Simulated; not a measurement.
# Charge state +1 of V_S in MgSc2S4 (Fd-3m), part 2 of 2

Aim: the structure, spin and electronic states of V_S in MgSc2S4 (Fd-3m) with charge +1. The model is a cell of 56 host atoms with 1 S taken out.

Plane-wave PAW DFT, PBEsol; relaxation and single points of a defect supercell at fixed charge in a uniform background.

So far: The structure; Relaxation, PBEsol.

## 3. Single point

Level of this step: plane-wave PAW DFT, PBEsol; single point of a charged defect supercell on the structure relaxed with PBEsol.

Defect states can disperse in a cell of this size, so the energy is taken again at a 2×2×2 shifted mesh, on the relaxed structure. This run also reports how far each state near the gap is spread, and the spin density at the nuclei.

The sampling is now a 2×2×2 shifted mesh.

File qp1_M1.point/input.yaml:

```yaml
crystal:
  checkpoint: "../qp1_M1.relax.run"
  host: checkpoint
total_charge: 1
basis:
  ecutwfc: 420
  xc_grid: 2
hamiltonian:
  xc: pbesol
kpoints:
  mp_grid: { grid: [2, 2, 2], shift: [0.5, 0.5, 0.5] }
magnetization:
  spin_polarized: true
  initial_magnetization: 1
  spin_locking: { lock_magnetization: hard }
scf:
  occupations: { method: fermi_dirac, width: 0.01 }
  max_iter: 60
output:
  forces: true
  eigenvalues: true
  charged_corrections:
    epsilon: 6.61
    static_epsilon: 15.67
    defect_position: [0.383083, 0.616917, 0.616917]
  eigenstates: { localisation: true }
  populations: true
  efg: {}
checkpoint:
  read: "../qp1_M1.relax.run"
  write: "../qp1_M1.point.run"
  compress: false
  write_wavefunctions: false
  write_every: 100000
```

Started as:

```sh
$ dft run input.yaml --threads 4 --pin off --max-ram 7536MiB --backend cpu --events-out ev --progress --plain --runs-dir out
```

Numbers of over 12 decimals in the logs are rounded to 6 here.

The program printed:

```text
[...]
crystal.checkpoint: the structure is that of <dir>, a `relax` run, at its step 4: its result, under pbesol at a charge of 1 e; 55 atoms read, 0 with a starting moment; crystal.structure_sha256 for this input is
[...]
Crystal: 55 atoms, lattice volume = 1184.527 Å³
Basis set: ecut = 420 eV, 23031 PW (Γ), exchange–correlation on 144×144×144 points (8 copies of the dense FFT grid, shifted against one another)
Bands: 276, of which v1, the nominal top of the filled ones, is band 221 counted from 1 (220 counted from 0)
Symmetry: 1 space group operations
[...]
k-points: 4 of 8 (time reversal used)
[...]
Stability of the state it starts from, as read at its close in the collinear treatment: not read negative (Ritz values of 1 − χ₀K, real part plus size of imaginary part, from 1.1 to 1.2, by its mixing steps under no symmetry); [...]
Starting moments: Σ|m| = 1 μB on 55 of 55 sites; this step starts from the density that it was given
[...]
iter 1 solved again at ethr=1.28e-6 eV; its pass at ethr=3.10e-3 eV (dr2=5.65e-3 eV) is discarded
[...]
SCF iter   7: F=-76615.495898 eV  HF=-76615.495898 eV  |F-HF|=5.65e-9  |Δ(HF+E_count)|=   9.74e-8  Δρ=7.34e-7 (↑7.32e-7 ↓7.34e-7)  dr2=4.14e-8  dr2_m=3.17e-10  M=1.000 μB ∫|m|=1.047 μB  ethr=2.27e-11  ⟨swp⟩=10.1  Hψ=8030  notcnv=0
SCF 1 converged in 7 iterations: F = -76615.495898 eV  dr2 = 4.14e-8
[...]
SCF converged after 7 iterations
[...]
Magnetization: 1.0000 μB (221.0000 up, 220.0000 down)
Absolute magnetization: 1.0474 μB (∫|ρ↑−ρ↓|, with the PAW one-centre terms)
[...]
Per-site moments (μB) at R_I (Å): [(0.000216663, 1.004757), (0.000332256, 1.002013), (0.000315688, 1.000639), [... 52 left out ...]
Free energy (F): -76615.495898 eV
[...]
Internal energy: -76615.495898 eV  (E = F + TS)
E sigma→0 (E₀):  -76615.495898 eV
Fermi energy:    7.361913 (↑ 7.368006, ↓ 6.589142) eV
[...]
--- Forces (eV/Å), atoms counted from 1 ---
  atom   1  Mg    -0.00312870    -0.00720684    -0.00993167
  atom   2  Mg    -0.01234835    -0.00171586    -0.00912708
  [... 3 atoms left out ...]
  atom   6  Mg     0.01382556    -0.00628674    -0.00934161
  [... 5 atoms left out ...]
  atom  12  Sc     0.03252558    -0.00844705    -0.02748437
  atom  13  Sc     0.01371037     0.01859499     0.01707945
  [... 4 atoms left out ...]
  atom  18  Sc     0.01488318     0.02746228     0.02031070
  [... 9 atoms left out ...]
  atom  28  S      0.01826957    -0.01273634    -0.00419546
  atom  29  S      0.01916032    -0.01233467    -0.01969406
  [... 9 atoms left out ...]
  atom  39  S     -0.01063370    -0.01053303     0.01014779
  atom  40  S      0.00748069    -0.02286729    -0.01781906
  [... 6 atoms left out ...]
  atom  47  S     -0.00992499     0.00971170    -0.00215085
  [... 6 atoms left out ...]
  atom  54  S     -0.00762181     0.00725973    -0.00451971
  [... 1 atom left out ...]
  max |Σ_I F_I| component: 3.80e-5 eV/Å
--- PAW observables at the nuclei: V_zz in 10²¹ V/m², potentials from the cell's mean, atoms counted from 1 ---
  [... 10 lines on atoms farther from the defect left out ...]
  atom   6  Mg V_zz =    +1.964606   η = 0.0121   by run symmetry: allowed
            electrostatic potential = -1099.932214 V   contact ρ = 7763.906412 e/Å³   contact ρ_s (e/Å³): all electrons +1.237466, valence +1.220138
  [... 10 lines on atoms farther from the defect left out ...]
  atom  12  Sc V_zz =    +3.931976   η = 0.0697   by run symmetry: allowed
[...]
atom  13  Sc V_zz =    +3.855841   η = 0.0737   by run symmetry: allowed
[...]
atom  18  Sc V_zz =    +3.862627   η = 0.0749   by run symmetry: allowed
[...]
atom  28  S  V_zz =    +1.706562   η = 0.5625   by run symmetry: allowed
[...]
atom  29  S  V_zz =    +1.707406   η = 0.5618   by run symmetry: allowed
[...]
atom  39  S  V_zz =    +2.169119   η = 0.1722   by run symmetry: allowed
[...]
atom  40  S  V_zz =    +2.144995   η = 0.2050   by run symmetry: allowed
[...]
atom  47  S  V_zz =    +1.692384   η = 0.5631   by run symmetry: allowed
[...]
atom  54  S  V_zz =    +2.172485   η = 0.1870   by run symmetry: allowed
[...]
--- Charged-cell corrections in eV (Makov–Payne, q = +1.000 e, ε = 6.610 of the electrons, 15.670 with the ions) ---
[...]
E_corr1          = +0.292086  (monopole, q²α_M/2εL)
  F Makov-Payne    = n/a  (the rows are of the electrons' constant alone; dft place-levels tells what screens the charge)
[...]
--- Band table (eV; the first three rows and the last of 8) ---
[...]
[... further k-points left out ...]
--- Löwdin populations: 55 sites ---
  site symbol       q [e]    m [muB]
     0     Mg      8.5527     0.0003
     1     Mg      8.5543     0.0004
  [... 3 atoms left out ...]
     5     Mg      8.6710     0.1721
  [... 5 atoms left out ...]
    11     Sc     10.2114     0.1580
    12     Sc     10.2114     0.1529
  [... 4 atoms left out ...]
    17     Sc     10.2109     0.1517
  [... 9 atoms left out ...]
    27      S      6.6952    -0.0012
    28      S      6.6957    -0.0011
  [... 9 atoms left out ...]
    38      S      6.6971    -0.0007
    39      S      6.6952    -0.0007
  [... 6 atoms left out ...]
    46      S      6.6949    -0.0013
  [... 6 atoms left out ...]
    53      S      6.6964    -0.0007
  [... 1 atom left out ...]
  spilling = 0.005176 (of n_electrons = 441.000000)
```

Run time: 2.4 min. Hardware: 4 threads of Arm Neoverse V2, shared host; peak memory 6 GiB.

Under PBEsol at a 2×2×2 shifted mesh the largest force component on this structure is 0.04 eV/Å.

States next to the filling edge at the first k-point, on the run's own zero (eigenstates.tsv). The participation number counts the atoms that a state is spread over, of 55; bands count from 0.

```
spin  band  energy (eV)  occupation  participation  largest share on  share
down   214        5.061        1.00           25.4               S34   0.08
down   215        5.222        1.00           34.5               S34   0.05
down   216        5.285        1.00           26.1               S30   0.09
down   217        5.338        1.00           29.1               S28   0.07
down   218        5.566        1.00           33.2               S31   0.06
down   219        5.580        1.00           30.4               S31   0.06
down   220        7.609        0.00           33.7              Sc10   0.05
down   221        7.712        0.00           28.1              Sc17   0.07
down   222        7.733        0.00           28.7              Sc20   0.06
down   223        7.863        0.00           30.3               Mg6   0.06
down   224        7.910        0.00           30.5              Sc13   0.05
  up   215        5.217        1.00           34.7               S34   0.05
  up   216        5.278        1.00           26.1               S30   0.09
  up   217        5.336        1.00           29.0               S28   0.07
  up   218        5.560        1.00           33.1               S31   0.06
  up   219        5.576        1.00           30.1               S31   0.06
  up   220        7.128        1.00            9.5               Mg6   0.23
  up   221        7.641        0.00           36.1              Sc12   0.05
  up   222        7.719        0.00           28.5              Sc20   0.06
  up   223        7.731        0.00           29.2              Sc13   0.06
  up   224        7.887        0.00           29.0              Sc20   0.06
  up   225        7.900        0.00           30.7              Sc23   0.05
```

Under PBEsol at the first k-point of a 2×2×2 shifted mesh, the highest filled state is spin up, spread over 9 of 55 atoms, and the lowest empty one, 0.48 eV above it, is spin down, spread over 34 of 55 atoms.

Löwdin populations of the atoms near the centre, and their excess over far atoms of the same element, which can also hold differences between inequivalent host sites (the log counts sites from 0):

```
atom  distance from the centre (Å)  electrons  excess
 Mg6                          2.41      8.671   0.117
Sc12                          2.75     10.211   0.045
Sc13                          2.77     10.211   0.045
Sc18                          2.77     10.211   0.045
 S39                          3.42      6.697   0.006
 S40                          3.42      6.695   0.004
 S54                          3.42      6.696   0.005
 S28                          3.72      6.695   0.004
```

The largest moments in the atoms' spheres: Sc12 0.05, Sc13 0.05, Sc18 0.05, Mg6 0.04, Sc17 0.01, Sc14 0.01 μB.

Contact couplings A = (2/3) μ0 ge μB gN μN ρs / (2S h), for each element's most abundant magnetic isotope:

```
atom  isotope  distance from the centre (Å)  contact spin density (e/Å³)  A (MHz)
 Mg6     25Mg                          2.41                         1.24    -50.2
Sc12     45Sc                          2.75                       0.0789     12.7
Sc13     45Sc                          2.77                       0.0681     11.0
Sc18     45Sc                          2.77                       0.0656     10.6
 S41      33S                          3.96                        0.182      9.3
 S37      33S                          3.96                        0.181      9.2
 S53      33S                          3.95                        0.181      9.2
Sc24     45Sc                          4.66                       0.0125      2.0
Sc21     45Sc                          4.66                       0.0120      1.9
Sc22     45Sc                          4.66                       0.0119      1.9
```

From the caveats of place-levels on the PBEsol run of this state at a 2×2×2 shifted mesh, each cut to its opening words:

- charge +1 (1 μB): it parts from the run at its places by a charge that spreads by about 2.3 Å along one vector (1.8 Å or more is wide), by the spins about the atoms, where the [...]

## 4. What came out

| Property | Result |
| --- | --- |
| charge | +1 |
| total moment | 1.00 μB, locked in the input |
| energy gained in the first finished relaxation of this state as set up | 0.76 eV, from the randomly displaced start |
| largest displacement from the ideal sites | 0.21 Å |
| atoms nearest to the centre | Mg 2.41, Sc 2.75, Sc 2.77, Sc 2.77, S 3.42, S 3.42, S 3.42 Å |
| highest filled state at the first k-point | spin up, spread over 9 of 55 atoms |
| lowest empty state at the first k-point | 0.48 eV above it, spin down, spread over 34 of 55 atoms |

At charge +1 the cell relaxes by 0.76 eV from its start (a figure that depends in part on that start) in its first finished relaxation; after the last one (PBEsol) atoms stand up to 0.21 Å from the ideal sites; at the first k-point the highest filled state is spread over 9 of 55 atoms and the lowest empty one lies 0.48 eV above it. place-levels (PBEsol) holds charge +1 at 1 μB, and puts (+2/+1) at 1.86 eV (no change of the lowest state) and (+1/0) at 1.52 eV (no change of the lowest state) above the valence top, with a gap of 1.46 eV. The energy fell by 0.759 eV from the randomly displaced start; against the sites as typed, Sc18 ends farthest off, by 0.21 Å, once the mean shift is taken out. Against a neutral run at the same places, place-levels reads the difference in charge as wide (2.29 Å where it is widest against the cell, wide from 1.83 Å); the carrier so read can be that of either run. Under PBEsol the spin or a carrier reads as spread out; as far as it is, those hyperfine couplings shrink as the cell grows and aren't those of a centre alone. What this leaves open: PBEsol makes the gap too small and tends to spread out bound carriers.

[Logs are printed without paths, hosts, clocks, repeated set-up lines and the standing remarks that a program may print on its own settings, such as how far it seeks lower states.]

[Hosts, paths, dates, database ids (printed as entryN), source tags and the programs' standing remarks are cut or masked in the printed files.]

[A defect's name tells the site on which it was built; relaxed atoms can leave that site.]

[For some hosts the program warned that the k-mesh of the response run may be too coarse for force constants and the static dielectric constant; such warnings are not shown here.]
